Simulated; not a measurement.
**A breaking trace: 1-atom Au bridge, between Au (111) faces with pyramids**

When does the contact break, and what does it conduct before?

The experiment to be reproduced. Chains of single gold atoms pulled in an STM with a force sensor at low temperature conduct close to 1 G0 and break at 1.5 ± 0.3 nN (Rubio-Bollinger et al., Phys. Rev. Lett. (2001), arXiv:cond-mat/0105277).

Program: an electronic-structure code. Level of theory: DFT PBE, plane waves, PAW; relaxation of a junction, electrodes held but for their tips, in the first sound run; inputs show where later runs differ. Results are calculated unless marked as measured.

### Step 1. Starting point

The cell holds 63 atoms: 63 Au. Cell: a = 8.825 Å, b = 8.825 Å, c = 26.575 Å, α = 90.0°, β = 90.0°, γ = 60.0°. Electrodes: Au (111) 3x3 face with a four-atom pyramid; the apex atoms were set 5.295 Å apart. Regions: lower lead, 31 atoms (31 Au); bridge, 1 atom (1 Au); upper lead, 31 atoms (31 Au). The structure is stacked along c, and the current runs across the ab planes.

### Step 2. Relaxation of the scattering region, displacement 0 Å

The bridge and the electrodes' tips relax, while 54 atoms stay at the lead's spacing, so that the ends still repeat as a lead.

Input file input.yaml:

```yaml
crystal:
  lattice:
    - [8.8246926292, 0.0, 0.0]
    - [4.4123463146, 7.6424079975, 0.0]
    - [0.0, 0.0, 26.5745608592]
  atoms:
    - { symbol: Au, position: [0.722222222, 0.722222222, 0.0] }
    - { symbol: Au, position: [0.722222222, 0.055555556, 0.0] }
    - { symbol: Au, position: [0.722222222, 0.388888889, 0.0] }
    - { symbol: Au, position: [0.055555556, 0.722222222, 0.0] }
    - { symbol: Au, position: [0.055555556, 0.055555556, 0.0] }
    - { symbol: Au, position: [0.055555556, 0.388888889, 0.0] }
    - { symbol: Au, position: [0.388888889, 0.722222222, 0.0] }
    - { symbol: Au, position: [0.388888889, 0.055555556, 0.0] }
    - { symbol: Au, position: [0.388888889, 0.388888889, 0.0] }
    - { symbol: Au, position: [0.833333333, 0.833333333, 0.090378807] }
    - { symbol: Au, position: [0.833333333, 0.166666667, 0.090378807] }
    - { symbol: Au, position: [0.833333333, 0.5, 0.090378807] }
    - { symbol: Au, position: [0.166666667, 0.833333333, 0.090378807] }
    - { symbol: Au, position: [0.166666667, 0.166666667, 0.090378807] }
    - { symbol: Au, position: [0.166666667, 0.5, 0.090378807] }
    - { symbol: Au, position: [0.5, 0.833333333, 0.090378807] }
    - { symbol: Au, position: [0.5, 0.166666667, 0.090378807] }
    - { symbol: Au, position: [0.5, 0.5, 0.090378807] }
    - { symbol: Au, position: [0.944444444, 0.944444444, 0.180757615] }
    - { symbol: Au, position: [0.944444444, 0.277777778, 0.180757615] }
    - { symbol: Au, position: [0.944444444, 0.611111111, 0.180757615] }
    - { symbol: Au, position: [0.277777778, 0.944444444, 0.180757615] }
    - { symbol: Au, position: [0.277777778, 0.277777778, 0.180757615] }
    - { symbol: Au, position: [0.277777778, 0.611111111, 0.180757615] }
    - { symbol: Au, position: [0.611111111, 0.944444444, 0.180757615] }
    - { symbol: Au, position: [0.611111111, 0.277777778, 0.180757615] }
    - { symbol: Au, position: [0.611111111, 0.611111111, 0.180757615] }
    - { symbol: Au, position: [0.388888889, 0.388888889, 0.271136422] }
    - { symbol: Au, position: [0.722222222, 0.388888889, 0.271136422] }
    - { symbol: Au, position: [0.388888889, 0.722222222, 0.271136422] }
    - { symbol: Au, position: [0.5, 0.5, 0.355188713] }
    - { symbol: Au, position: [0.511331839, 0.5, 0.454810596] }
    - { symbol: Au, position: [0.5, 0.5, 0.554432479] }
    - { symbol: Au, position: [0.611111111, 0.611111111, 0.63848477] }
    - { symbol: Au, position: [0.277777778, 0.611111111, 0.63848477] }
    - { symbol: Au, position: [0.611111111, 0.277777778, 0.63848477] }
    - { symbol: Au, position: [0.388888889, 0.388888889, 0.728863578] }
    - { symbol: Au, position: [0.388888889, 0.722222222, 0.728863578] }
    - { symbol: Au, position: [0.388888889, 0.055555556, 0.728863578] }
    - { symbol: Au, position: [0.722222222, 0.388888889, 0.728863578] }
    - { symbol: Au, position: [0.722222222, 0.722222222, 0.728863578] }
    - { symbol: Au, position: [0.722222222, 0.055555556, 0.728863578] }
    - { symbol: Au, position: [0.055555556, 0.388888889, 0.728863578] }
    - { symbol: Au, position: [0.055555556, 0.722222222, 0.728863578] }
    - { symbol: Au, position: [0.055555556, 0.055555556, 0.728863578] }
    - { symbol: Au, position: [0.5, 0.5, 0.819242385] }
    - { symbol: Au, position: [0.5, 0.833333333, 0.819242385] }
    - { symbol: Au, position: [0.5, 0.166666667, 0.819242385] }
    - { symbol: Au, position: [0.833333333, 0.5, 0.819242385] }
    - { symbol: Au, position: [0.833333333, 0.833333333, 0.819242385] }
    - { symbol: Au, position: [0.833333333, 0.166666667, 0.819242385] }
    - { symbol: Au, position: [0.166666667, 0.5, 0.819242385] }
    - { symbol: Au, position: [0.166666667, 0.833333333, 0.819242385] }
    - { symbol: Au, position: [0.166666667, 0.166666667, 0.819242385] }
    - { symbol: Au, position: [0.611111111, 0.611111111, 0.909621193] }
    - { symbol: Au, position: [0.611111111, 0.944444444, 0.909621193] }
    - { symbol: Au, position: [0.611111111, 0.277777778, 0.909621193] }
    - { symbol: Au, position: [0.944444444, 0.611111111, 0.909621193] }
    - { symbol: Au, position: [0.944444444, 0.944444444, 0.909621193] }
    - { symbol: Au, position: [0.944444444, 0.277777778, 0.909621193] }
    - { symbol: Au, position: [0.277777778, 0.611111111, 0.909621193] }
    - { symbol: Au, position: [0.277777778, 0.944444444, 0.909621193] }
    - { symbol: Au, position: [0.277777778, 0.277777778, 0.909621193] }
kpoints:
  mp_grid: { grid: [2, 2, 1] }
scf:
  occupations: { method: fermi_dirac, width: 0.1 }
hamiltonian:
  xc: pbe
relax:
  constraints:
    - { sites: [0, 1, 2, 3, 4, 5, 6, 7, 8, 9, 10, 11, 12, 13, 14, 15, 16, 17, 18, 19, 20, 21, 22, 23, 24, 25, 26, 36, 37, 38, 39, 40, 41, 42, 43, 44, 45, 46, 47, 48, 49, 50, 51, 52, 53, 54, 55, 56, 57, 58, 59, 60, 61, 62] }
  f_tol: 0.05
  max_steps: 45
```

Launch:

```console
$ dft run input.yaml --threads 16 --pin off --max-ram 61440MiB --backend cuda --events-out ev --progress --plain --runs-dir out --max-vram 78GiB
```

The runs that follow: transmission, displacement 0 Å; relaxation of the scattering region, displacement 0.3 Å; transmission, displacement 0.3 Å; relaxation of the scattering region, displacement 0.6 Å; transmission, displacement 0.6 Å; relaxation of the scattering region, displacement 0.9 Å; transmission, displacement 0.9 Å; relaxation of the scattering region, displacement 1.2 Å; transmission, displacement 1.2 Å; relaxation of the scattering region, displacement 1.5 Å; the open system, displacement 1.5 Å; relaxation of the scattering region, displacement 1.9 Å; transmission between the leads, displacement 1.9 Å; relaxing the junction, displacement 2.4 Å; the series together; the open system, box 29 Å, displacement 2.4 Å; side by side.

What does the calculation give for the conductance at 0 Å and conductance at 2.4 Å?

The computed largest force of 1.8 nN stands against 1.5 ± 0.3 nN measured, 1.2 times the nearest measured value. Along the trace the conductance goes from 0.936 G₀ to 0.00660 G₀. The mean force, from the relaxations' energies at zero smearing, peaks at 1.82 nN between 0.3 and 0.6 Å and falls to 0.01 nN by the last step, so the contact gives way after its peak and the current then tunnels. From the first step to the last, the distance that grows most is that between a tip atom and the bridge, from 2.74 to 5.83 Å.

| Property | Result |
| --- | --- |
| conductance at 0 Å | 0.936 G₀ |
| conductance at 0.3 Å | 0.933 G₀ |
| conductance at 0.6 Å | 0.924 G₀ |
| conductance at 0.9 Å | 0.221 G₀ |
| conductance at 1.2 Å | 0.107 G₀ |
| conductance at 1.5 Å | 0.0532 G₀ |
| conductance at 1.9 Å | 0.0212 G₀ |
| conductance at 2.4 Å | 0.00660 G₀ |
| largest mean force between two steps, from the relaxed energies | 1.82 nN |

Only 9 atoms are free. On the relaxations' thin mesh such forces are good to some tenths of a nN. Each step is relaxed from the one before without thermal motion; a real trace also samples thermal rearrangements. Transport is coherent and elastic here: the atoms are frozen, so scattering by vibrations plays no part. The free region is short: held atoms still bear up to 0.6 eV/Å after a relaxation. Spin-orbit coupling is left out, which matters for the bands of heavy atoms. In 8 runs the program finds the step of the lead's Hamiltonian too large, so longer leads may change the transmission. One term of the program's error estimate for a conductance, of a junction or of the perfect wire, exceeds 1000 % in this session. A cell with an odd number of electrons ran without spin; a level of the scatterer near the Fermi level could split if spin were allowed.

Wall times in the study that this comes from, which may hold more runs than are used here (PBE, Au, 63 atoms, cutoff 420 eV), all on 1 × NVIDIA GB200 (shared by up to 2 runs) with 16 threads of Arm Neoverse V2, shared host:

| run | k-mesh | runs | wall time |
| --- | --- | --- | --- |
| relaxation of atoms | 2×2×1 | 8 | 4 to 8.6 s each |
| SCF and transmission | 4×4×1 | 8 | 60 s to 2.3 min each |

[Logs are printed without paths, hosts, clocks, repeated set-up lines and the standing remarks that a program may print on its own settings, such as how far it seeks lower states.]

[Hosts, paths, dates, database ids (printed as entryN), source tags and the programs' standing remarks are cut or masked in the printed files.]
